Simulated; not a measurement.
# InAs (F-43m): modes against uniaxial strain along [001]

Wanted: the shifts of the zone-centre modes of InAs (F-43m) with strain.

Main program and level: unnamed code; DFT LDA, scalar-relativistic, plane waves, PAW; PAW set soft_1.

Most raw output is cut from this account.

The database entry behind the starting cell differs from later determinations by our own check (about 0.4 % short), so it need not match the best structure at ambient conditions.

**1. Set-up**

The structure is cubic, space group F-43m (No. 216). The conventional cell has a = 6.036 Å, b = 6.036 Å, c = 6.036 Å, α = 90.00°, β = 90.00°, γ = 90.00°. Nearest to As lie 4 In at 2.61 Å. Nearest to In lie 4 As at 2.61 Å. Farther neighbours are not listed.

**2. Relaxation**

Harmonic phonons are second derivatives at a point where the forces vanish, and they are wanted at zero stress, so atoms and cell are relaxed first.

input.yaml reads:

```yaml
crystal:
  lattice:
    - [0.0, 3.018, 3.018]
    - [3.018, 0.0, 3.018]
    - [3.018, 3.018, 0.0]
  atoms:
    - { symbol: As, position: [0.75, 0.75, 0.75] }
    - { symbol: In, position: [0.0, 0.0, 0.0] }
kpoints:
  mp_grid: { grid: [12, 12, 12] }
hamiltonian:
  xc: lda
  pseudopotentials: { kind: paw, paw: { folder: soft_1 }, xc_functional: pbe }
scf:
  occupations: { method: gaussian, width: 0.1 }
output:
  forces: true
  stress: true
  eigenvalues: true
relax:
  adjacent_minimum: "off"
  f_tol: 0.005
  max_steps: 80
  cell: { stress_tol: 0.05 }
```

Command:

```sh
$ dft run input.yaml --threads 4 --pin off --max-ram 10240MiB --backend cpu --events-out ev --progress --plain --runs-dir out
```

Run time: 7.9 s. Hardware: 4 threads of Arm Neoverse V1, shared host; peak memory 0.42 GiB; 30 s of CPU time.

Step by step:

| step | energy less that of the first step (eV) | largest force component (eV/Å) | pressure (GPa) | volume (Å³) |
| --- | --- | --- | --- | --- |
| 1 | 0.0000 | 0.0000 | -0.30 | 54.98 |
| 2 | -0.0003 | 0.0000 | 0.11 | 54.60 |
| 3 | -0.0003 | 0.0000 | 0.00 | 54.70 |
| 4* | -0.0003 | 0.0000 | 0.00 | 54.70 |

Relaxation steps marked * repeat the geometry before them on a plane-wave basis chosen anew for their cell, so energy and pressure can jump there.

The run keeps the 24 symmetry operations that it works with, so distortions that break them were not tested.

| conventional cell, symmetrised | before | after | change |
| --- | --- | --- | --- |
| a (Å) | 6.036 | 6.026 | -0.2 % |
| b (Å) | 6.036 | 6.026 | -0.2 % |
| c (Å) | 6.036 | 6.026 | -0.2 % |
| volume (Å³/atom) | 27.49 | 27.35 | -0.5 % |

Final coordinates:

```cif
data_structure
_symmetry_space_group_name_H-M 'P 1'
_symmetry_Int_Tables_number 1
_cell_length_a 4.2609
_cell_length_b 4.2609
_cell_length_c 4.2609
_cell_angle_alpha 60.000
_cell_angle_beta 60.000
_cell_angle_gamma 60.000
_cell_volume 54.70
loop_
_atom_site_label
_atom_site_type_symbol
_atom_site_fract_x
_atom_site_fract_y
_atom_site_fract_z
_atom_site_occupancy
As1 As 0.75000 0.75000 0.75000 1
In2 In 0.00000 0.00000 0.00000 1
```

This step gave:

```yaml
pressure: -0.001515 GPa
volume_per_atom: 27.35 Å³
gap_on_the_k_mesh: 0 eV
```

In this step the volume went from 27.49 to 27.35 Å³/atom.

**3. Tight relaxation**

At this level the gap closes at Γ, and partly filled states there would soften the modes. So, after a tight relaxation on a Γ-centred mesh that is not shown, the volume is relaxed again on 12×12×12 points shifted off Γ, the mesh of all runs that follow.

input.yaml, the sections that differ from step 2:

```yaml
crystal:
  lattice:
    - [0.0, 3.0129116482, 3.0129116482]
    - [3.0129116482, 0.0, 3.0129116482]
    - [3.0129116482, 3.0129116482, 0.0]
  atoms:
    - { symbol: As, position: [0.75, 0.75, 0.75] }
    - { symbol: In, position: [0.0, 0.0, 0.0] }
kpoints:
  mp_grid: { grid: [12, 12, 12], shift: [0.5, 0.5, 0.5] }
scf:
  occupations: { method: gaussian, width: 0.015 }
relax:
  adjacent_minimum: "off"
  f_tol: 0.001
  max_steps: 60
  cell: { stress_tol: 0.01, fix: [shape] }
# hamiltonian, output: as in step 2
```

Elapsed: 15 s, on 4 threads; peak memory 0.51 GiB; 60 s of CPU time.

Little changed from the start: no atom moved by 0.005 Å and no cell edge by 0.1 %.

Numbers from this step:

- pressure: 0.001818 GPa
- gap on the k-mesh: 0.3625 eV

The largest force component left is 0.48 meV/Å and the pressure is 0.002 GPa, within the tolerances set. The cell now holds 27.35 Å³/atom.

**4. Zone-centre response at rest**

Phonons follow from the second derivative of the energy, found here by linear response.

The modes at rest are the reference of the series.

input.yaml, the sections that differ from step 3:

```yaml
crystal:
  lattice:
    - [0.0, 3.0127892376, 3.0127892376]
    - [3.0127892376, 0.0, 3.0127892376]
    - [3.0127892376, 3.0127892376, 0.0]
  atoms:
    - { symbol: As, position: [0.7499813553, 0.7499813553, 0.7499813553] }
    - { symbol: In, position: [1.86447e-05, 1.86447e-05, 1.86447e-05] }
output:
  eigenvalues: true
phonons:
  method: dfpt
# kpoints, hamiltonian, scf: as in step 3
# relax: removed
```

Wall time 40 s (4 threads); peak memory 1.5 GiB.

This step gave:

* sum-rule residual before enforcement: 9.10e-5 eV/Å²
* highest optical mode at the zone centre (no LO-TO term): 215.3 cm⁻¹
* lowest optical zone-centre mode: 215.2 cm⁻¹

Patterns of degenerate modes are one choice out of their space. The modes at Γ (shares of kinetic energy by element, %):

| mode | frequency (cm⁻¹) | As % | In % |
| --- | --- | --- | --- |
| 1 | 0.0 | 39 | 61 |
| 2 | 0.0 | 39 | 61 |
| 3 | 0.0 | 39 | 61 |
| 4 | 215.2 | 61 | 39 |
| 5 | 215.2 | 61 | 39 |
| 6 | 215.3 | 61 | 39 |

Displacements in mode 4 (215.2 cm⁻¹), the largest set to 1:
```
As1  1.00 -0.50 -0.50
In2 -0.65  0.33  0.33
```

Displacements in mode 6 (215.3 cm⁻¹), the largest set to 1:
```
As1  1.00  1.00  1.00
In2 -0.65 -0.65 -0.65
```

Before it was imposed, the acoustic sum rule was missed by 9.1e-5 eV/Å². Small misses are needed for a sound result but don't prove that mesh and cutoff are converged. The lowest optical mode is real, 215 cm⁻¹.

**5. Relaxation of a member: uniaxial strain of +4 % along [001]**

The cell takes a uniaxial strain of +4 % along [001]. The strained length and the angles are held, while the rest of the cell and the atoms relax.

input.yaml, the sections that differ from step 4:

```yaml
crystal:
  lattice:
    - [0.0, 2.9813655883, 3.1333008072]
    - [2.9813655883, 0.0, 3.1333008072]
    - [2.9813655883, 2.9813655883, 0.0]
  atoms:
    - { symbol: As, position: [0.7499791462, 0.7499791462, 0.7500017212] }
    - { symbol: In, position: [2.08538e-05, 2.08538e-05, -1.7212e-06] }
  conventional_axes: [[-1, 1, 1], [1, -1, 1], [1, 1, -1]]
output:
  forces: true
  stress: true
  eigenvalues: true
relax:
  adjacent_minimum: "off"
  f_tol: 0.001
  max_steps: 60
  cell: { stress_tol: 0.01, fix: [c, angles] }
# kpoints, hamiltonian, scf: as in step 4
# phonons: removed
```

Run time: 48 s. Hardware: 4 threads; peak memory 0.78 GiB.

The steps of the relaxation:

| step | energy less that of the first step (eV) | largest force component (eV/Å) | pressure (GPa) | volume (Å³) |
| --- | --- | --- | --- | --- |
| 1 | 0.0000 | 0.0003 | -1.09 | 55.70 |
| 2 | -0.0005 | 0.0001 | -0.62 | 55.22 |
| 3 | -0.0005 | 0.0000 | -0.72 | 55.33 |
| 4* | -0.0005 | 0.0000 | -0.72 | 55.33 |

Relaxation steps marked * repeat the geometry before them on a plane-wave basis chosen anew for their cell, so energy and pressure can jump there.

Forces are held to the 2 operations that the run works with; a distortion that breaks them can't arise in this run.

| conventional cell, symmetrised | before | after | change |
| --- | --- | --- | --- |
| a (Å) | 4.216 | 4.202 | -0.3 % |
| b (Å) | 4.216 | 4.202 | -0.3 % |
| c (Å) | 6.267 | 6.267 | +0.0 % |
| volume (Å³/atom) | 27.85 | 27.66 | -0.7 % |

The relaxed structure:

```xyz
2
Lattice="0.0000 2.9714 3.1333 2.9714 0.0000 3.1333 2.9714 2.9714 0.0000" Properties=species:S:1:pos:R:3 pbc="T T T"
As    4.4570    4.4570    4.6998
In    0.0000    0.0000    0.0001
```

This step gave:

```yaml
pressure: -0.7226 GPa
gap_on_the_k_mesh: 0.2620 eV
volume_per_atom: 27.66 Å³
```

The largest force component left is 0.0017 meV/Å.

**6. Zone-centre modes of the member: uniaxial strain of +4 % along [001]**

The zone-centre modes follow for uniaxial strain of +4 % along [001].

input.yaml, the sections that differ from step 5:

```yaml
crystal:
  lattice:
    - [0.0, 2.9713943379, 3.1333008072]
    - [2.9713943379, 0.0, 3.1333008072]
    - [2.9713943379, 2.9713943379, 0.0]
  atoms:
    - { symbol: As, position: [0.7499768059, 0.7499768059, 0.7500074348] }
    - { symbol: In, position: [2.31941e-05, 2.31941e-05, -7.4348e-06] }
output:
  eigenvalues: true
phonons:
  method: dfpt
# kpoints, hamiltonian, scf: as in step 5
# relax: removed
```

Wall time 1.7 min (4 threads); peak memory 2.5 GiB; 6.6 min of CPU time.

Numbers from this step:

* sum-rule residual before enforcement: 5.62e-5 eV/Å²
* highest optical mode at the zone centre (no LO-TO term): 214.0 cm⁻¹
* lowest optical zone-centre mode: 209.7 cm⁻¹

Patterns of degenerate modes are one choice out of their space. Modes at Γ, with each element's share of the kinetic energy:

| mode | frequency (cm⁻¹) | As % | In % |
| --- | --- | --- | --- |
| 1 | 0.0 | 39 | 61 |
| 2 | 0.0 | 39 | 61 |
| 3 | 0.0 | 39 | 61 |
| 4 | 209.7 | 61 | 39 |
| 5 | 209.8 | 61 | 39 |
| 6 | 214.0 | 61 | 39 |

Without the LO-TO term the lowest optical mode is real, 210 cm⁻¹, and the highest lies at 214.0 cm⁻¹.

**7. Relaxation of a member: uniaxial strain of -4 % along [001]**

The cell takes a uniaxial strain of -4 % along [001]. The strained length and the angles are held, while the rest of the cell and the atoms relax.

input.yaml, the sections that differ from step 6:

```yaml
crystal:
  lattice:
    - [0.0, 3.0466501401, 2.8922776681]
    - [3.0466501401, 0.0, 2.8922776681]
    - [3.0466501401, 3.0466501401, 0.0]
  atoms:
    - { symbol: As, position: [0.7499939051, 0.7499939051, 0.7499779589] }
    - { symbol: In, position: [6.0949e-06, 6.0949e-06, 2.20411e-05] }
  conventional_axes: [[-1, 1, 1], [1, -1, 1], [1, 1, -1]]
output:
  forces: true
  stress: true
  eigenvalues: true
relax:
  adjacent_minimum: "off"
  f_tol: 0.001
  max_steps: 60
  cell: { stress_tol: 0.01, fix: [c, angles] }
# kpoints, hamiltonian, scf: as in step 6
# phonons: removed
```

Run time: 44 s. Hardware: 4 threads; peak memory 0.76 GiB.

Relaxation path:

| step | energy less that of the first step (eV) | largest force component (eV/Å) | pressure (GPa) | volume (Å³) |
| --- | --- | --- | --- | --- |
| 1 | 0.0000 | 0.0001 | 1.10 | 53.69 |
| 2 | -0.0006 | 0.0001 | 0.50 | 54.19 |
| 3 | -0.0006 | 0.0000 | 0.60 | 54.11 |
| 4* | -0.0007 | 0.0000 | 0.60 | 54.11 |

Relaxation steps marked * repeat the geometry before them on a plane-wave basis chosen anew for their cell, so energy and pressure can jump there.

The run keeps the 2 symmetry operations that it works with, so distortions that break them were not tested.

| conventional cell, symmetrised | before | after | change |
| --- | --- | --- | --- |
| a (Å) | 4.309 | 4.325 | +0.4 % |
| b (Å) | 4.309 | 4.325 | +0.4 % |
| c (Å) | 5.785 | 5.785 | -0.0 % |
| volume (Å³/atom) | 26.85 | 27.05 | +0.8 % |

The relaxed structure:

```xyz
2
Lattice="0.0000 3.0584 2.8923 3.0584 0.0000 2.8923 3.0584 3.0584 0.0000" Properties=species:S:1:pos:R:3 pbc="T T T"
As    4.5875    4.5875    4.3384
In    0.0001    0.0001    0.0000
```

This step gave:

```
pressure          : 0.5982 GPa
gap on the k-mesh : 0.3427 eV
volume per atom   : 27.05 Å³
```

The largest force component left is 0.0045 meV/Å.

**8. Zone-centre modes of the member: uniaxial strain of -4 % along [001]**

The zone-centre modes follow for uniaxial strain of -4 % along [001].

input.yaml, the sections that differ from step 7:

```yaml
crystal:
  lattice:
    - [0.0, 3.0583844814, 2.8922776681]
    - [3.0583844814, 0.0, 2.8922776681]
    - [3.0583844814, 3.0583844814, 0.0]
  atoms:
    - { symbol: As, position: [0.7499960142, 0.7499960142, 0.7499773967] }
    - { symbol: In, position: [3.9858e-06, 3.9858e-06, 2.26033e-05] }
output:
  eigenvalues: true
phonons:
  method: dfpt
# kpoints, hamiltonian, scf: as in step 7
# relax: removed
```

Run time: 1.7 min. Hardware: 4 threads; peak memory 2.4 GiB.

Numbers from this step:

- sum-rule residual before enforcement: 5.48e-5 eV/Å²
- highest optical mode at the zone centre (no LO-TO term): 219.2 cm⁻¹
- lowest optical zone-centre mode: 214.1 cm⁻¹

Patterns of degenerate modes are one choice out of their space. Modes at Γ, with each element's share of the kinetic energy:

| mode | frequency (cm⁻¹) | As % | In % |
| --- | --- | --- | --- |
| 1 | 0.0 | 39 | 61 |
| 2 | 0.0 | 39 | 61 |
| 3 | 0.0 | 39 | 61 |
| 4 | 214.1 | 61 | 39 |
| 5 | 219.1 | 61 | 39 |
| 6 | 219.2 | 61 | 39 |

Without the LO-TO term the lowest optical mode is real, 214 cm⁻¹, and the highest lies at 219.2 cm⁻¹.

**9. The series together**

The members are set side by side, also those not shown above.

Stress is positive in compression; energies are extrapolated to zero smearing, and E0 is that at rest; the edges not held and the atoms are relaxed in each cell; all runs use 12×12×12 k points and Gaussian smearing of 0.015 eV. State of the crystal along the series:

| strain (%) | stress along the axis (GPa) | free strain along [100] (%) | free strain along [010] (%) | E - E0 (meV/atom) |
| --- | --- | --- | --- | --- |
| -4 | 1.796 | 1.513 | 1.513 | 6.491 |
| -3 | 1.385 | 1.124 | 1.124 | 3.699 |
| -2 | 0.9485 | 0.7419 | 0.7419 | 1.665 |
| -1 | 0.4865 | 0.3678 | 0.3678 | 0.4218 |
| 0 | 0.001819 | 0 | 0 | 0 |
| 1 | -0.5108 | -0.3542 | -0.3542 | 0.429 |
| 2 | -1.042 | -0.703 | -0.703 | 1.734 |
| 3 | -1.593 | -1.043 | -1.043 | 3.938 |
| 4 | -2.163 | -1.374 | -1.374 | 7.061 |

Optical modes are counted from below at rest and tracked from member to member by their patterns, and modes that stay within 0.3 cm⁻¹ of each other stand once; labels, where given, are those at rest; the edges not held and the atoms are relaxed in each cell; all runs use 12×12×12 k points and Gaussian smearing of 0.015 eV. Optical modes along the series:

| strain (%) | optical mode 1, doublet (cm⁻¹) | optical mode 2, singlet (cm⁻¹) |
| --- | --- | --- |
| -4 | 219.2 | 214.1 |
| -3 | 218.4 | 214.6 |
| -2 | 217.5 | 214.9 |
| -1 | 216.4 | 215.2 |
| 0 | 215.3 | 215.2 |
| 1 | 214 | 215.2 |
| 2 | 212.6 | 214.9 |
| 3 | 211.2 | 214.6 |
| 4 | 209.7 | 214 |

Value and slope at zero strain of a cubic (a lower polynomial where under five rows exist) through the rows within 2 % of rest. Slopes at rest:

| mode | frequency (cm⁻¹) | shift per percent of strain (cm⁻¹) | shift per GPa of compressive stress (cm⁻¹) |
| --- | --- | --- | --- |
| optical mode 1, doublet | 215.3 | -1.22 | 2.45 |
| optical mode 2, singlet | 215.2 | 0 | 0 |

**10. Outcome**

| Quantity | Value |
| --- | --- |
| members | 9 |
| highest optical mode at the zone centre (no LO-TO term), at rest | 215.3 cm⁻¹ |
| Young’s modulus along [001] | 49.9 GPa |
| optical mode 1, doublet, shift per percent | -1.22 cm⁻¹ |
| optical mode 2, singlet, shift per percent | 0.00 cm⁻¹ |

What this shows: The stress changes by 0.50 GPa for each percent, a Young’s modulus of 50 GPa along [001]. For each percent the free edge responds with -0.36 %. The strain lowers the symmetry: the level at 215.3 cm⁻¹ splits, into 219.2 and 214.1 cm⁻¹ at -4 %. Within 2 % of rest optical mode 2, singlet bends away from a straight line, so a single slope holds only near rest. The fastest shift in the table of slopes is -1.2 cm⁻¹ for each percent (optical mode 1, doublet), or 2.5 cm⁻¹ for each GPa of compressive stress. For small strain, the measured shift of a line that Raman or infrared light can see, divided by its slope, estimates the stress, if the state of stress is of this kind. These are harmonic frequencies at zero temperature: anharmonic shifts, linewidths and thermal expansion are left out. The PAW files were made for PBE; the program adapts parts of them to the functional of the run, but their partial waves stay those of PBE, an approximation that was not tested in this session. Only the zone centre was solved, so an instability at another wavevector cannot show here. The k mesh is shifted off Γ, so the gap on the mesh misses a band edge that lies there. The shift also lowers the symmetry that the program can use, which splits degenerate modes slightly; labels are left out.

[Logs are printed without paths, hosts, clocks, repeated set-up lines and the standing remarks that a program may print on its own settings, such as how far it seeks lower states.]

[Hosts, paths, dates, database ids (printed as entryN), source tags and the programs' standing remarks are cut or masked in the printed files.]
